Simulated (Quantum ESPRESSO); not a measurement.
# SiC (Moissanite 3C): phonons by level of theory

Aim: how far do the phonons of SiC (Moissanite 3C) hang on the functional and the potentials?

Main program and level: Quantum ESPRESSO 7.5; DFT LDA, scalar-relativistic, plane waves, PseudoDojo norm-conserving pseudopotentials.

**Measured values to reproduce.**

“On melting of silicon carbide under pressure” (2012, arxiv:1210.3244) quotes from earlier work for SiC, 3C polytype (zincblende) (single crystals from silicon oxide and carbon black reaction at 2800 K, annealed in air): lattice constant a (a of cubic 3C-SiC starting crystals) 4.357 Å [Starting-material characterisation; no method, uncertainty or temperature given].

For SiC, 3C (beta, cubic zinc blende) (literature average; scatter up to 0.2), “Infrared properties of SiC particles” (1999, arxiv:astro-ph/9903031) quotes earlier work: ε∞ (high-frequency dielectric constant) 6.49 [average of published experimental values; polytype label garbled in the row, 3C inferred …].

“Non-Destructive Mechanical Characterization of Sic Fibers by Raman Spectroscopy” (2007, arxiv:cond-mat/0701342) reports for SiC, beta-SiC (3C, zinc blende), by micro-Raman backscattering, 514.5 nm (near-stoichiometric polycrystalline SiC fibers (Hi-S, SA, Sylramic; C/Si below 1.1), cross sections, 300 K): Raman mode (TO at Gamma (degenerate TO1/TO2), approximate peak position) about 796 cm⁻¹ [polymer-derived SiC fibers with excess carbon and stacking disorder; satellite line near …].

For SiC, 3C (zinc blende) (high-purity CVD 3C-SiC wafer, 292 K), “Optical properties of silicon carbide for astrophysical applications I. New laboratory infrared reflectance spectra and optical constants” (2008, arxiv:0803.1210) gives, by FTIR reflectance, classical dispersion analysis: infrared mode (TO at Gamma) about 797.5 cm⁻¹ [TO position from reflectance band and dispersion fit; imperfect surface polish].

**1. Starting point**

Symmetry: F-43m, No. 216, cubic system. The conventional cell has a = 4.358 Å, b = 4.358 Å, c = 4.358 Å, α = 90.00°, β = 90.00°, γ = 90.00°. Nearest to Si lie 4 C at 1.89 Å. C has 4 Si at 1.89 Å nearest. Farther neighbours are not listed.

**2. A probe with smearing**

A cheap run with smearing and empty bands tells whether the crystal has a gap, which decides between fixed occupations and smearing later on.

Contents of probe.in:

```
&control
   calculation = 'scf'
   prefix = 'x'
   outdir = './tmp'
   pseudo_dir = './pseudo'
   tprnfor = .true.
   tstress = .true.
   verbosity = 'high'
/
&system
   ibrav = 0
   nat = 2
   ntyp = 2
   ecutwfc = 82.0
   occupations = 'smearing'
   smearing = 'gaussian'
   degauss = 0.01
/
&electrons
   conv_thr = 1.0d-07
   mixing_beta = 0.7
   electron_maxstep = 100
/
ATOMIC_SPECIES
 Si     28.0850  Si.upf
 C      12.0110  C.upf
CELL_PARAMETERS angstrom
    -2.179000000    0.000000000    2.179000000
     0.000000000    2.179000000    2.179000000
    -2.179000000    2.179000000    0.000000000
ATOMIC_POSITIONS crystal
 Si     0.000000000   0.000000000   0.000000000
 C      0.250000000   0.250000000   0.250000000
K_POINTS automatic
 8 8 8 0 0 0
```

On the command line:

```sh
$ OMP_NUM_THREADS=1 mpirun -n 4 pw.x -nk 4 -in probe.in > probe.out
```

Output:

```text
[banners, grids, parts of the stress and lines that vanish by symmetry left out]
Program PWSCF v.7.5
     Message from routine setup:
     using ibrav=0 with symmetry is DISCOURAGED, use correct ibrav instead
[...]
kinetic-energy cutoff     =      82.0000  Ry
     charge density cutoff     =     328.0000  Ry
     scf convergence threshold =      1.0E-07
[...]
Exchange-correlation= SLA  PW   NOGX NOGC
                           (   1   4   0   0   0   0   0)
[...]
24 Sym. Ops. (no inversion) found
[...]
(     0          1          0      )
                  (     0          0          1      )
[...]
(  0.0000000  1.0000000  0.0000000 )
                  ( -0.0000000 -0.0000000  1.0000000 )
[...]
(     1          0         -1      )
                  (     0          0         -1      )
[...]
(  0.0000000  1.0000000  0.0000000 )
[...]
(    -1          0          1      )
                  (    -1          0          0      )
[...]
( -0.0000000 -0.0000000  1.0000000 )
                  (  0.0000000 -1.0000000 -0.0000000 )
[...]
number of k points=    29  Gaussian smearing, width (Ry)=  0.0100
[...]
End of self-consistent calculation
[...]
the Fermi energy is     9.9920 ev
!    total energy              =     -20.63318244 Ry
[...]
convergence has been achieved in   8 iterations
[...]
atom    1 type  1   force =     0.00000000    0.00000000   -0.00000000
     atom    2 type  2   force =    -0.00000000    0.00000000   -0.00000000
[...]
Total force =     0.000000     Total SCF correction =     0.000000
[...]
total   stress  (Ry/bohr**3)                   (kbar)     P=      -49.53
[...]
XML data file, charge density, pseudopotentials, collected wavefunctions

   JOB DONE.
```

The job ended after 2.7 s (4 MPI ranks of AMD EPYC 7B13 (Zen 3), shared host).

This step gave:

| Property | Result |
| --- | --- |
| volume per atom | 10.35 Å³ |
| pressure | -4.953 GPa |
| gap on the k-mesh | 1.328 eV |

A gap of 1.3 eV opens on this mesh, so the crystal is taken as an insulator; the start stands at -5.0 GPa.

**3. Relaxing the cell and atoms**

The relaxation runs at a cutoff a fifth above that of the response, since stress converges more slowly with the basis than frequencies do. Forces and stress are brought to rest with tight thresholds.

Contents of relax.in:

```
&control
   calculation = 'vc-relax'
   prefix = 'x'
   outdir = './tmp'
   pseudo_dir = './pseudo'
   tprnfor = .true.
   tstress = .true.
   forc_conv_thr = 2.0d-05
   etot_conv_thr = 1.0d-07
   nstep = 40
/
&system
   ibrav = 0
   nat = 2
   ntyp = 2
   ecutwfc = 98
   occupations = 'fixed'
   nbnd = 6
/
&electrons
   conv_thr = 1.0d-11
   mixing_beta = 0.7
   electron_maxstep = 100
/
&ions
/
&cell
   press_conv_thr = 0.2
/
ATOMIC_SPECIES
 Si     28.0850  Si.upf
 C      12.0110  C.upf
CELL_PARAMETERS angstrom
    -2.179000000    0.000000000    2.179000000
     0.000000000    2.179000000    2.179000000
    -2.179000000    2.179000000    0.000000000
ATOMIC_POSITIONS crystal
 Si     0.000000000   0.000000000   0.000000000
 C      0.250000000   0.250000000   0.250000000
K_POINTS automatic
 10 10 10 0 0 0
```

On the command line:

```sh
$ OMP_NUM_THREADS=1 mpirun -n 4 pw.x -nk 4 -in relax.in > relax.out
```

Output:

```text
[banners, grids, parts of the stress and lines that vanish by symmetry left out]
[banner, memory and clock lines left out]
Program PWSCF v.7.5

[...]
kinetic-energy cutoff     =      98.0000  Ry
     charge density cutoff     =     392.0000  Ry
     scf convergence threshold =      1.0E-11
[...]
energy convergence thresh.=      1.0E-07
     force convergence thresh. =      2.0E-05
     press convergence thresh. =      2.0E-01
     Exchange-correlation= SLA  PW   NOGX NOGC
                           (   1   4   0   0   0   0   0)
[...]
24 Sym. Ops. (no inversion) found
[...]
number of k points=    47
[...]
End of self-consistent calculation
[...]
highest occupied, lowest unoccupied level (ev):     9.2524   10.5812
!    total energy              =     -20.63330537 Ry
[...]
convergence has been achieved in  16 iterations
[...]
atom    1 type  1   force =     0.00000000   -0.00000000   -0.00000000
     atom    2 type  2   force =    -0.00000000   -0.00000000    0.00000000
     Total force =     0.000000     Total SCF correction =     0.000000
[...]
total   stress  (Ry/bohr**3)                   (kbar)     P=      -48.93
[...]
number of bfgs steps    =   0
[...]
CELL_PARAMETERS (angstrom)
[...]
ATOMIC_POSITIONS (crystal)
Si              -0.0000000000        0.0000000000       -0.0000000000
C                0.2500000000        0.2500000000        0.2500000000
[...]
New effective cutoffs (rho, wfc):  397.75   99.64
[...]
End of self-consistent calculation
[...]
highest occupied, lowest unoccupied level (ev):     9.5684   10.8769
!    total energy              =     -20.63382119 Ry
[...]
convergence has been achieved in  10 iterations
[...]
atom    1 type  1   force =     0.00000000    0.00000000    0.00000000
     atom    2 type  2   force =    -0.00000000   -0.00000000    0.00000000
     Total force =     0.000000     Total SCF correction =     0.000000
[...]
total   stress  (Ry/bohr**3)                   (kbar)     P=        6.12
[...]
number of bfgs steps    =   1
[...]
CELL_PARAMETERS (angstrom)
[...]
ATOMIC_POSITIONS (crystal)
Si              -0.0000000000        0.0000000000        0.0000000000
C                0.2500000000        0.2500000000        0.2500000000
[...]
New effective cutoffs (rho, wfc):  397.02   99.46
[...]
End of self-consistent calculation
[...]
highest occupied, lowest unoccupied level (ev):     9.5334   10.8441
!    total energy              =     -20.63382872 Ry
[...]
convergence has been achieved in  10 iterations
[...]
atom    1 type  1   force =     0.00000000   -0.00000000    0.00000000
     atom    2 type  2   force =     0.00000000    0.00000000   -0.00000000
     Total force =     0.000000     Total SCF correction =     0.000000
[...]
total   stress  (Ry/bohr**3)                   (kbar)     P=       -0.20
[...]
number of bfgs steps    =   2
[...]
small trust_radius: resetting bfgs history
[...]
CELL_PARAMETERS (angstrom)
[...]
ATOMIC_POSITIONS (crystal)
Si               0.0000000000        0.0000000000       -0.0000000000
C                0.2500000000        0.2500000000        0.2500000000
[...]
New effective cutoffs (rho, wfc):  397.05   99.47
[...]
End of self-consistent calculation
[...]
highest occupied, lowest unoccupied level (ev):     9.5347   10.8453
!    total energy              =     -20.63382873 Ry
[...]
convergence has been achieved in   7 iterations
[...]
atom    1 type  1   force =    -0.00000000   -0.00000000   -0.00000000
     atom    2 type  2   force =     0.00000000    0.00000000    0.00000000
     Total force =     0.000000     Total SCF correction =     0.000000
[...]
total   stress  (Ry/bohr**3)                   (kbar)     P=        0.03
[...]
bfgs converged in   4 scf cycles and   3 bfgs steps
[...]
End of BFGS Geometry Optimization
     Final enthalpy           =     -20.6338287306 Ry
     File ./tmp/x.bfgs deleted, as requested
[...]
CELL_PARAMETERS (angstrom)
[...]
ATOMIC_POSITIONS (crystal)
Si               0.0000000000        0.0000000000       -0.0000000000
C                0.2500000000        0.2500000000        0.2500000000
[...]
Final scf calculation at the relaxed structure.
[...]
kinetic-energy cutoff     =      98.0000  Ry
     charge density cutoff     =     392.0000  Ry
     scf convergence threshold =      1.0E-13
[...]
press convergence thresh. =      2.0E-01
     Exchange-correlation= SLA  PW   NOGX NOGC
                           (   1   4   0   0   0   0   0)
[...]
24 Sym. Ops. (no inversion) found
[...]
number of k points=    47
[...]
c_bands:  1 eigenvalues not converged
     c_bands:  1 eigenvalues not converged
     c_bands:  1 eigenvalues not converged
[...]
End of self-consistent calculation
[...]
highest occupied, lowest unoccupied level (ev):     9.5347   10.8453
!    total energy              =     -20.63382830 Ry
[...]
convergence has been achieved in  16 iterations
[...]
atom    1 type  1   force =     0.00000000    0.00000000    0.00000000
     atom    2 type  2   force =    -0.00000000   -0.00000000   -0.00000000
     Total force =     0.000000     Total SCF correction =     0.000000
[...]
total   stress  (Ry/bohr**3)                   (kbar)     P=        0.04
[...]
XML data file, charge density, pseudopotentials, collected wavefunctions
```

Wall time 15 s (4 MPI ranks); 61 s of CPU time.

The steps of the relaxation:

```
step  energy less that of the first step (eV)  largest force (eV/Å)  pressure (GPa)  volume (Å³)
   1                                   0.0000                0.0000           -4.89        20.69
   2                                  -0.0070                0.0000            0.61        20.18
   3                                  -0.0071                0.0000           -0.02        20.24
   4                                  -0.0071                0.0000            0.00        20.23
   5                                  -0.0071                0.0000            0.00        20.23
```

```
conventional cell, symmetrised  before  after  change
                         a (Å)   4.358  4.326  -0.7 %
                         b (Å)   4.358  4.326  -0.7 %
                         c (Å)   4.358  4.326  -0.7 %
              volume (Å³/atom)   10.35  10.12  -2.2 %
```

Final coordinates:

```
Si C
1.0
    -2.16279    0.00000    2.16279
     0.00000    2.16279    2.16279
    -2.16279    2.16279    0.00000
Si C
1 1
Direct
  0.00000 0.00000 0.00000
  0.25000 0.25000 0.25000
```

The last row of the table of steps is pw.x's closing run on a basis chosen anew for the final cell, so its energy can jump.

Read from the output:

| Property | Result |
| --- | --- |
| volume per atom | 10.12 Å³ |
| pressure | 0.004 GPa |
| gap on the k-mesh | 1.311 eV |

The volume changes by -2.2 % from the cell with which this run began.

**4. Ground state**

Perturbation theory inherits every error of the wavefunctions, so the threshold is set near the limit of the arithmetic. With a gap, occupations are fixed, which also allows the response to an electric field.

Contents of scf.in:

```
&control
   calculation = 'scf'
   prefix = 'x'
   outdir = './tmp'
   pseudo_dir = './pseudo'
   tprnfor = .true.
   tstress = .true.
/
&system
   ibrav = 0
   nat = 2
   ntyp = 2
   ecutwfc = 82.0
   occupations = 'fixed'
   nbnd = 6
/
&electrons
   conv_thr = 1.0d-12
   mixing_beta = 0.7
   electron_maxstep = 100
/
ATOMIC_SPECIES
 Si     28.0850  Si.upf
 C      12.0110  C.upf
CELL_PARAMETERS angstrom
    -2.162793328    0.000000000    2.162793328
     0.000000000    2.162793328    2.162793328
    -2.162793328    2.162793328    0.000000000
ATOMIC_POSITIONS crystal
 Si     0.000000000   0.000000000   0.000000000
 C      0.250000000   0.250000000   0.250000000
K_POINTS automatic
 12 12 12 0 0 0
```

On the command line:

```sh
$ OMP_NUM_THREADS=1 mpirun -n 4 pw.x -nk 4 -in scf.in > scf.out
```

Output:

```text
[banners, grids, parts of the stress and lines that vanish by symmetry left out]
[banner, memory and clock lines left out]
Program PWSCF v.7.5

[...]
kinetic-energy cutoff     =      82.0000  Ry
     charge density cutoff     =     328.0000  Ry
     scf convergence threshold =      1.0E-12
[...]
Exchange-correlation= SLA  PW   NOGX NOGC
                           (   1   4   0   0   0   0   0)
[...]
24 Sym. Ops. (no inversion) found
[...]
number of k points=    72
[...]
c_bands:  1 eigenvalues not converged
[...]
End of self-consistent calculation
[...]
highest occupied, lowest unoccupied level (ev):     9.5347   10.8453
!    total energy              =     -20.63379391 Ry
[...]
convergence has been achieved in  17 iterations
[...]
atom    1 type  1   force =    -0.00000000    0.00000000    0.00000000
     atom    2 type  2   force =     0.00000000    0.00000000    0.00000000
     Total force =     0.000000     Total SCF correction =     0.000000
[...]
total   stress  (Ry/bohr**3)                   (kbar)     P=       -0.70
[...]
XML data file, charge density, pseudopotentials, collected wavefunctions
```

Elapsed: 5.7 s, on 4 MPI ranks; 22 s of CPU time.

This step gave:

```yaml
pressure: -0.07000 GPa
```

The cell stands at -0.070 GPa, close enough for phonons.

(Part 1 of 5 ends here.)

[Host names and launcher messages were left out of these logs when they were recorded.]

[Logs are printed without paths, hosts, clocks, repeated set-up lines and the standing remarks that a program may print on its own settings, such as how far it seeks lower states.]

[Hosts, paths, dates, database ids (printed as entryN), source tags and the programs' standing remarks are cut or masked in the printed files.]
